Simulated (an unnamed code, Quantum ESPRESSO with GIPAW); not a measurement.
# Li2Si2O5: reducing one 7Li shielding tensor by hand

A GIPAW calculation (PBEsol, plane-wave PAW, Quantum ESPRESSO with GIPAW in a patched development version; no macroscopic shape term) gives this shielding tensor, in ppm and Cartesian axes, for one Li site of Li2Si2O5 (atom 15; LiO4; site symmetry 1):

```
     80.194        0.818        0.508
      0.828       78.937        1.145
      0.542        0.997       80.013
```

The cell is the Ccc2 form of a database entry, atoms relaxed, static and at 0 K.

Reference lines, from the same functional and files: 7Li: δ = (87.45 − σ), zero at aqueous Li+, fitted to 7 measured values, from Li2CO3, Li2O, Li2S, LiBr, LiCl, LiF and LiPF6, with a scatter of 1.0 ppm r.m.s. (this compound left out), with σ taken with the shape term of a sphere (7.7 ppm here). Kinds of site that fitted badly were split off after the misses were seen, so the scatter is that of the points kept.

**Task.** Find the isotropic shielding, the principal values, span and skew, and the reduced anisotropy and asymmetry, and turn them into shifts.

1. The isotropic value is a third of the trace: (80.194 + 78.937 + 80.013) / 3 = 79.71 ppm.

2. Line positions depend to first order on the symmetric part alone, (σ + σᵀ)/2. The antisymmetric part, at most 0.07 ppm here, drops out. Less the isotropic value, the symmetric part is

```
      0.479        0.823        0.525
      0.823       -0.778        1.071
      0.525        1.071        0.298
```

3. For this traceless matrix D, let p = tr(D²)/6 = 0.8539 and q = det(D)/2 = 0.1384. With φ = arccos(q / p^(3/2)) / 3 = 26.63°, the eigenvalues are 2√p cos(φ + 120°·m): 1.65, -0.11 and -1.54. So σ11 = 78.17, σ22 = 79.61 and σ33 = 81.37 ppm.

4. Span Ω = σ33 − σ11 = 3.20 ppm. Skew κ = 3(σ_iso − σ22)/Ω = 0.10.

5. In the Haeberlen order, zz is the value farthest from σ_iso (81.37), yy the nearest (79.61). The reduced anisotropy is σ_zz − σ_iso = 1.65 ppm and η = (σ_yy − σ_xx)/(σ_zz − σ_iso) = 0.87.

6. On the shift scale δ = (87.45 − σ − 7.72): δ_iso = 0.01 ppm, δ11 = 1.56, δ22 = 0.12, δ33 = -1.64 ppm. From the shielding alone, a static powder pattern of a rigid site has its edges at δ11 and δ33 and its peak at δ22; the quadrupolar coupling of this nucleus reshapes it and can swamp it. The line's scatter, 1.0 ppm, is the least error to expect on δ_iso. The sphere's term is a rough estimate taken as isotropic; its anisotropy can move the principal values by a few ppm, most in hexagonal and trigonal cells, where this build's susceptibility is unreliable.

Wall times in the study that this comes from, which may hold more runs than are used here (PBEsol, Li2Si2O5, 18 atoms, k-mesh 3×3×3, cutoff 55 Ry), all on 4 MPI ranks of Arm Neoverse V1, shared host:

| program | run | wall time |
| --- | --- | --- |
| Quantum ESPRESSO's pw.x | SCF | 3.9 min |
| Quantum ESPRESSO's gipaw.x | NMR shieldings | 21 min |

Each time is that of one step. Some steps read the files of earlier runs, which need not all be listed here.

[Banner, clock, file and message-heading lines were taken out of the pw.x and gipaw.x logs.]

[Logs are printed without paths, hosts, clocks, repeated set-up lines and the standing remarks that a program may print on its own settings, such as how far it seeks lower states.]

[Hosts, paths, dates, database ids (printed as entryN), source tags and the programs' standing remarks are cut or masked in the printed files.]

[This study's Quantum ESPRESSO runs used a patched development version (8.0dev).]
